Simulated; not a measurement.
# Magnetic state of Na4IrO4 from several starts, part 2 of 2

Wanted: the moments of Na4IrO4 and the energy of each order that was tried.

Plane-wave spin-polarised DFT; first run at PBEsol with U = 2 eV on Ir d; each input names its own settings.

So far, largest site moment (μB): step 2 (order 1, typed as ferro +) 1.16; step 3 (order 2, typed as antiferro q=(0,1/2,0) +−) 1.15.

### 4. Start 3: antiferro q=(1/2,1/2,1/2) +−

Level of this step: PBEsol with U = 2 eV on Ir d; plane-wave spin-polarised DFT, collinear, default PAW files, self-consistent single point.

A self-consistent run from these starting moments shows which magnetic state they lead to.

To compare like with like, the orbital state of the lowest run so far is carried over.

The cell is doubled to 18 atoms to hold this order.

This run holds the same structure in another cell (a 5.602 → 11.205 Å, b 11.205 → 4.725 Å, c 5.602 → 7.184 Å, α 100.2 → 90.0°, β 100.2 → 50.1°, γ 130.1 → 65.1°).

input.yaml

```yaml
crystal:
  lattice:
    - [-7.184, 7.184, 4.7249]
    - [0.0, 0.0, 4.7249]
    - [0.0, 7.184, 0.0]
  atoms:
    - { symbol: Na, position: [0.80382655, 0.19617345, 0.78646716] }
    - { symbol: Na, position: [0.30382655, 0.19617345, 0.78646716] }
    - { symbol: Na, position: [0.69617345, 0.80382655, 0.21353284] }
    - { symbol: Na, position: [0.19617345, 0.80382655, 0.21353284] }
    - { symbol: Na, position: [0.59029371, 0.40970629, 0.60587974] }
    - { symbol: Na, position: [0.09029371, 0.40970629, 0.60587974] }
    - { symbol: Na, position: [0.90970629, 0.59029371, 0.39412026] }
    - { symbol: Na, position: [0.40970629, 0.59029371, 0.39412026] }
    - { symbol: Ir, position: [0.0, 0.0, 0.0], spin: 1.0 }
    - { symbol: Ir, position: [0.5, 0.0, 0.0], spin: -1.0 }
    - { symbol: O, position: [0.914199005, 0.08580099, 0.34349272] }
    - { symbol: O, position: [0.414199005, 0.08580099, 0.34349272] }
    - { symbol: O, position: [0.585801, 0.914199, 0.65650728] }
    - { symbol: O, position: [0.085801, 0.914199, 0.65650728] }
    - { symbol: O, position: [0.257691725, 0.74230828, 0.82810927] }
    - { symbol: O, position: [0.757691725, 0.74230828, 0.82810927] }
    - { symbol: O, position: [0.242308275, 0.25769172, 0.17189073] }
    - { symbol: O, position: [0.742308275, 0.25769172, 0.17189073] }
magnetization:
  spin_polarized: true
kpoints:
  mp_grid: { grid: [4, 8, 8] }
hamiltonian:
  xc: pbesol
  hubbard:
    occupation_matrices:
      a4_more:
        matrix:
          - [0.8651, -0.0003, -0.0001, 0.0, 0.0]
          - [-0.0003, 0.9968, 0.0, 0.0004, 0.0001]
          - [-0.0001, 0.0, 0.9969, 0.0001, 0.0004]
          - [0.0, 0.0004, 0.0001, 0.678, 0.2327]
          - [0.0, 0.0001, 0.0004, 0.2327, 0.8172]
      a4_less:
        matrix:
          - [0.8406, -0.0022, -0.001, 0.0, 0.0]
          - [-0.0022, 0.4861, 0.0002, 0.0002, -0.0004]
          - [-0.001, 0.0002, 0.4861, -0.0012, -0.0005]
          - [0.0, 0.0002, -0.0012, 0.4703, -0.0122]
          - [0.0, -0.0004, -0.0005, -0.0122, 0.4592]
    sites:
      - { site: 8, l: d, u_eff: 2.0, starting_ns: [{ spin: up, occupation_matrix: a4_more }, { spin: down, occupation_matrix: a4_less }] }
      - { site: 9, l: d, u_eff: 2.0, starting_ns: [{ spin: up, occupation_matrix: a4_less }, { spin: down, occupation_matrix: a4_more }] }
scf:
  occupations: { method: fermi_dirac, width: 0.05 }
  lower_state_search: "off"
checkpoint:
  write: ground.run
  compress: false
  write_wavefunctions: false
  write_every: 100000
```

Launch:

```
> dft run input.yaml --threads 8 --pin off --max-ram 16384MiB --backend cpu --events-out ev --progress --plain --runs-dir out
```

Numbers of over 12 decimals in the logs are rounded to 6 here.

Output:

```text
[...]
Free energy (F): -39890.943624 eV
[...]
Internal energy: -39890.943504 eV  (E = F + TS)
E sigma→0 (E₀):  -39890.943564 eV
Entropy (-TS):   -0.000121 eV (-0.007 meV/atom)
Fermi energy:    6.519583 eV
[...]
--- Specified on-site occupations, and those of the state reported ---
  electrons in the specified blocks: 14.1926 specified, 14.1961 found
[...]
Occupation matrices written to <dir>
[key lines of the parts left out:]
SCF converged after 12 iterations
Magnetization: 0.0000 μB (77.0000 up, 77.0000 down)
```

The job ended after 2 min (8 threads of Arm Neoverse N1, shared host; peak memory 4.8 GiB; 16 min of CPU time).

Site moment by atom:

| atom | site moment (μB) |
| --- | --- |
| Na1 | 0.00 |
| Na2 | 0.00 |
| Na3 | 0.00 |
| Na4 | 0.00 |
| Na5 | 0.00 |
| Na6 | 0.00 |
| Na7 | 0.00 |
| Na8 | 0.00 |
| Ir9 | 1.14 |
| Ir10 | -1.14 |
| O11 | 0.26 |
| O12 | -0.26 |
| O13 | -0.26 |
| O14 | 0.26 |
| O15 | 0.26 |
| O16 | -0.26 |
| O17 | -0.26 |
| O18 | 0.26 |

The run ends antiferromagnetic, with moments up to 1.14 μB, 1.81 meV an atom below the first run in free energy.

### 5. Start 4: antiferro q=(0,0,1/2) +−

The density is converged from the given moments; the state reached depends on that start.

The shells start from the occupation matrices of the lowest run so far, in the hope that the orders share one orbital state.

This order needs a doubled cell of 18 atoms.

This run holds the same structure in another cell (a 11.205 → 5.602 Å, b 4.725 → 5.602 Å, c 7.184 → 11.205 Å, α 90.0 → 100.2°, β 50.1 → 100.2°, γ 65.1 → 130.1°).

input.yaml

```yaml
crystal:
  lattice:
    - [-3.592, 3.592, 2.36245]
    - [3.592, -3.592, 2.36245]
    - [7.184, 7.184, -4.7249]
  atoms:
    - { symbol: Na, position: [0.59029371, 0.19617345, 0.39323358] }
    - { symbol: Na, position: [0.59029371, 0.19617345, 0.89323358] }
    - { symbol: Na, position: [0.40970629, 0.80382655, 0.10676642] }
    - { symbol: Na, position: [0.40970629, 0.80382655, 0.60676642] }
    - { symbol: Na, position: [0.19617345, 0.40970629, 0.30293987] }
    - { symbol: Na, position: [0.19617345, 0.40970629, 0.80293987] }
    - { symbol: Na, position: [0.80382655, 0.59029371, 0.19706013] }
    - { symbol: Na, position: [0.80382655, 0.59029371, 0.69706013] }
    - { symbol: Ir, position: [0.0, 0.0, 0.0], spin: 1.0 }
    - { symbol: Ir, position: [0.0, 0.0, 0.5], spin: -1.0 }
    - { symbol: O, position: [0.25769172, 0.08580099, 0.17174636] }
    - { symbol: O, position: [0.25769172, 0.08580099, 0.67174636] }
    - { symbol: O, position: [0.74230828, 0.914199, 0.32825364] }
    - { symbol: O, position: [0.74230828, 0.914199, 0.82825364] }
    - { symbol: O, position: [0.085801, 0.74230828, 0.414054635] }
    - { symbol: O, position: [0.085801, 0.74230828, 0.914054635] }
    - { symbol: O, position: [0.914199, 0.25769172, 0.085945365] }
    - { symbol: O, position: [0.914199, 0.25769172, 0.585945365] }
magnetization:
  spin_polarized: true
kpoints:
  mp_grid: { grid: [8, 8, 4] }
hamiltonian:
  xc: pbesol
  hubbard:
    occupation_matrices:
      a4_more:
        matrix:
          - [0.8634, 0.0, 0.0, 0.0, 0.0]
          - [0.0, 0.9966, 0.0, 0.0, 0.0]
          - [0.0, 0.0, 0.9966, 0.0, 0.0]
          - [0.0, 0.0, 0.0, 0.6764, 0.2317]
          - [0.0, 0.0, 0.0, 0.2317, 0.8158]
      a4_less:
        matrix:
          - [0.8422, 0.0, 0.0, 0.0, 0.0]
          - [0.0, 0.489, 0.0, 0.0, 0.0]
          - [0.0, 0.0, 0.489, 0.0, 0.0]
          - [0.0, 0.0, 0.0, 0.4699, -0.0121]
          - [0.0, 0.0, 0.0, -0.0121, 0.4592]
    sites:
      - { site: 8, l: d, u_eff: 2.0, starting_ns: [{ spin: up, occupation_matrix: a4_more }, { spin: down, occupation_matrix: a4_less }] }
      - { site: 9, l: d, u_eff: 2.0, starting_ns: [{ spin: up, occupation_matrix: a4_less }, { spin: down, occupation_matrix: a4_more }] }
scf:
  occupations: { method: fermi_dirac, width: 0.05 }
  lower_state_search: "off"
checkpoint:
  write: ground.run
  compress: false
  write_wavefunctions: false
  write_every: 100000
```

Output:

```text
[...]
Crystal: 18 atoms, lattice volume = 243.851 Å³
Basis set: ecut = 420 eV, 4783 PW (Γ)
Bands: 96, of which v1, the nominal top of the filled ones, is band 77 counted from 1 (76 counted from 0)
Symmetry: 4 space group operations
[...]
k-points: 78 of 256
[...]
Starting moments: Σ|m| = 2 μB on 2 of 18 sites
[...]
Free energy (F): -39890.927647 eV
[...]
Internal energy: -39890.927489 eV  (E = F + TS)
E sigma→0 (E₀):  -39890.927568 eV
Entropy (-TS):   -0.000158 eV (-0.009 meV/atom)
Fermi energy:    6.517377 eV
[...]
--- Specified on-site occupations, and those of the state reported ---
  electrons in the specified blocks: 14.1962 specified, 14.1923 found
[...]
Occupation matrices written to <dir>
[key lines of the parts left out:]
SCF converged after 14 iterations
Magnetization: -0.0000 μB (77.0000 up, 77.0000 down)
```

Wall time 70 s (8 threads); peak memory 3.5 GiB; 9.2 min of CPU time.

The run ends antiferromagnetic, with moments up to 1.15 μB, 0.926 meV an atom below the first run in free energy.

### 6. Start 5: antiferro q=(0,1/2,0) +−

The same order again, its shells started from the orbital state of the lowest run.

input.yaml, the sections that differ from step 5:

```yaml
crystal:
  lattice:
    - [-3.592, 3.592, 2.36245]
    - [7.184, -7.184, 4.7249]
    - [3.592, 3.592, -2.36245]
  atoms:
    - { symbol: Na, position: [0.59029371, 0.098086725, 0.78646716] }
    - { symbol: Na, position: [0.59029371, 0.598086725, 0.78646716] }
    - { symbol: Na, position: [0.40970629, 0.401913275, 0.21353284] }
    - { symbol: Na, position: [0.40970629, 0.901913275, 0.21353284] }
    - { symbol: Na, position: [0.19617345, 0.204853145, 0.60587974] }
    - { symbol: Na, position: [0.19617345, 0.704853145, 0.60587974] }
    - { symbol: Na, position: [0.80382655, 0.295146855, 0.39412026] }
    - { symbol: Na, position: [0.80382655, 0.795146855, 0.39412026] }
    - { symbol: Ir, position: [0.0, 0.0, 0.0], spin: 1.0 }
    - { symbol: Ir, position: [0.0, 0.5, 0.0], spin: -1.0 }
    - { symbol: O, position: [0.25769172, 0.042900495, 0.34349272] }
    - { symbol: O, position: [0.25769172, 0.542900495, 0.34349272] }
    - { symbol: O, position: [0.74230828, 0.4570995, 0.65650728] }
    - { symbol: O, position: [0.74230828, 0.9570995, 0.65650728] }
    - { symbol: O, position: [0.085801, 0.37115414, 0.82810927] }
    - { symbol: O, position: [0.085801, 0.87115414, 0.82810927] }
    - { symbol: O, position: [0.914199, 0.12884586, 0.17189073] }
    - { symbol: O, position: [0.914199, 0.62884586, 0.17189073] }
kpoints:
  mp_grid: { grid: [8, 4, 8] }
# magnetization, hamiltonian, scf, checkpoint: as in step 5
```

Output:

```text
[...]
Crystal: 18 atoms, lattice volume = 243.851 Å³
Basis set: ecut = 420 eV, 4795 PW (Γ)
Bands: 96, of which v1, the nominal top of the filled ones, is band 77 counted from 1 (76 counted from 0)
Symmetry: 2 space group operations
[...]
k-points: 132 of 256
[...]
Starting moments: Σ|m| = 2 μB on 2 of 18 sites
[...]
Free energy (F): -39890.931574 eV
[...]
Internal energy: -39890.931421 eV  (E = F + TS)
E sigma→0 (E₀):  -39890.931498 eV
Entropy (-TS):   -0.000154 eV (-0.009 meV/atom)
Fermi energy:    6.515276 eV
[...]
--- Specified on-site occupations, and those of the state reported ---
  electrons in the specified blocks: 14.1962 specified, 14.1925 found
[...]
Occupation matrices written to <dir>
[key lines of the parts left out:]
SCF converged after 14 iterations
Magnetization: 0.0000 μB (77.0000 up, 77.0000 down)
```

Wall time 2 min (8 threads); peak memory 4.8 GiB.

The run ends antiferromagnetic, with moments up to 1.15 μB, 1.14 meV an atom below the first run in free energy.

It ends on the same state as the earlier run of this order.

### 7. Order 6, typed as ferro +

An open shell under U can end in several orbital states, so this order is run again from the occupation matrices of the lowest run so far.

input.yaml

```yaml
crystal:
  lattice:
    - [-3.592, 3.592, 2.36245]
    - [3.592, -3.592, 2.36245]
    - [3.592, 3.592, -2.36245]
  atoms:
    - { symbol: Na, position: [0.59029371, 0.19617345, 0.78646716] }
    - { symbol: Na, position: [0.40970629, 0.80382655, 0.21353284] }
    - { symbol: Na, position: [0.19617345, 0.40970629, 0.60587974] }
    - { symbol: Na, position: [0.80382655, 0.59029371, 0.39412026] }
    - { symbol: Ir, position: [0.0, 0.0, 0.0], spin: 1.0 }
    - { symbol: O, position: [0.25769172, 0.08580099, 0.34349272] }
    - { symbol: O, position: [0.74230828, 0.914199, 0.65650728] }
    - { symbol: O, position: [0.085801, 0.74230828, 0.82810927] }
    - { symbol: O, position: [0.914199, 0.25769172, 0.17189073] }
magnetization:
  spin_polarized: true
kpoints:
  mp_grid: { grid: [8, 8, 8] }
hamiltonian:
  xc: pbesol
  hubbard:
    occupation_matrices:
      a4_more:
        matrix:
          - [0.8634, 0.0, 0.0, 0.0, 0.0]
          - [0.0, 0.9966, 0.0, 0.0, 0.0]
          - [0.0, 0.0, 0.9966, 0.0, 0.0]
          - [0.0, 0.0, 0.0, 0.6764, 0.2317]
          - [0.0, 0.0, 0.0, 0.2317, 0.8158]
      a4_less:
        matrix:
          - [0.8422, 0.0, 0.0, 0.0, 0.0]
          - [0.0, 0.489, 0.0, 0.0, 0.0]
          - [0.0, 0.0, 0.489, 0.0, 0.0]
          - [0.0, 0.0, 0.0, 0.4699, -0.0121]
          - [0.0, 0.0, 0.0, -0.0121, 0.4592]
    sites:
      - { site: 4, l: d, u_eff: 2.0, starting_ns: [{ spin: up, occupation_matrix: a4_more }, { spin: down, occupation_matrix: a4_less }] }
scf:
  occupations: { method: fermi_dirac, width: 0.05 }
  lower_state_search: "off"
checkpoint:
  write: ground.run
  compress: false
  write_wavefunctions: false
  write_every: 100000
```

Output:

```text
[...]
Crystal: 9 atoms, lattice volume = 121.926 Å³
Basis set: ecut = 420 eV, 2399 PW (Γ)
Bands: 48, of which v1, the nominal top of the filled ones, is band 39 counted from 1 (38 counted from 0)
Symmetry: 8 space group operations
[...]
k-points: 78 of 512
[...]
Starting moments: Σ|m| = 1 μB on 1 of 9 sites
[...]
Free energy (F): -19945.455485 eV
[...]
Internal energy: -19945.455361 eV  (E = F + TS)
E sigma→0 (E₀):  -19945.455423 eV
Entropy (-TS):   -0.000125 eV (-0.014 meV/atom)
Fermi energy:    6.515577 eV
[...]
--- Specified on-site occupations, and those of the state reported ---
  electrons in the specified blocks: 7.0981 specified, 7.0941 found
[...]
Occupation matrices written to <dir>
[key lines of the parts left out:]
SCF converged after 12 iterations
Magnetization: 2.9997 μB (39.9999 up, 37.0001 down)
```

The job ended after 16 s (8 threads; peak memory 1.1 GiB; 2 min of CPU time).

The run ends ferromagnetic, with moments up to 1.16 μB.

It ends on the same state as the earlier run of this order.

### 8. The states side by side

Lowest of the starts tried; no proof of the ground state. Ranking, by row:

| typed order | final state | order kept | energy over the lowest (meV an atom) | energy (meV a magnetic atom) | largest moment (μB) | net moment (μB a cell) | atoms |
| --- | --- | --- | --- | --- | --- | --- | --- |
| antiferro q=(1/2,1/2,1/2) +- | antiferromagnetic | yes | 0 | 0 | 1.144 | 0 | 18 |
| antiferro q=(0,1/2,0) +- | antiferromagnetic | yes | 0.669 | 6.025 | 1.154 | 0 | 18 |
| antiferro q=(0,0,1/2) +- | antiferromagnetic | yes | 0.888 | 7.989 | 1.152 | 0 | 18 |
| ferro + | ferromagnetic | yes | 1.814 | 16.33 | 1.161 | 3 | 9 |

### 9. Summary of results

```
lowest state found                : antiferromagnetic (typed antiferro q=(1/2,1/2,1/2) +−)
largest site moment in that state : 1.14 μB
net moment a cell in that state   : 0 μB
next state                        : antiferromagnetic, 6.02 meV a magnetic atom higher
```

What this shows: Of the runs that finished, the antiferromagnetic state from the start «antiferro q=(1/2,1/2,1/2) +−» lies lowest, with moments up to 1.14 μB, 6.0 meV a magnetic atom below the next, another antiferromagnetic state. The moments on Ir change by no more than 2 % between the orders, so they keep their size.

What this leaves open: Only 4 distinct end states were reached, which is no proof of the ground state: further patterns and wavevectors are not in the ranking. The cell is a database entry; whether it is the phase that this substance takes at low temperature was not checked, so the results belong to this structure alone. The self-consistent state leaves out spin–orbit coupling, though moments sit on 4d or 5d atoms. The program's own search for lower states was off in the run that this rests on.

[Logs and program files are shortened in this print: banners, set-up blocks, solver, clock and traceback lines can be left out without a mark of their own.]

[Logs are printed without paths, hosts, clocks, repeated set-up lines and the standing remarks that a program may print on its own settings, such as how far it seeks lower states.]

[Hosts, paths, dates, database ids (printed as entryN), source tags and the programs' standing remarks are cut or masked in the printed files.]

[Where a cell is said to come from a database of computed structures, the database is the Materials Project.]
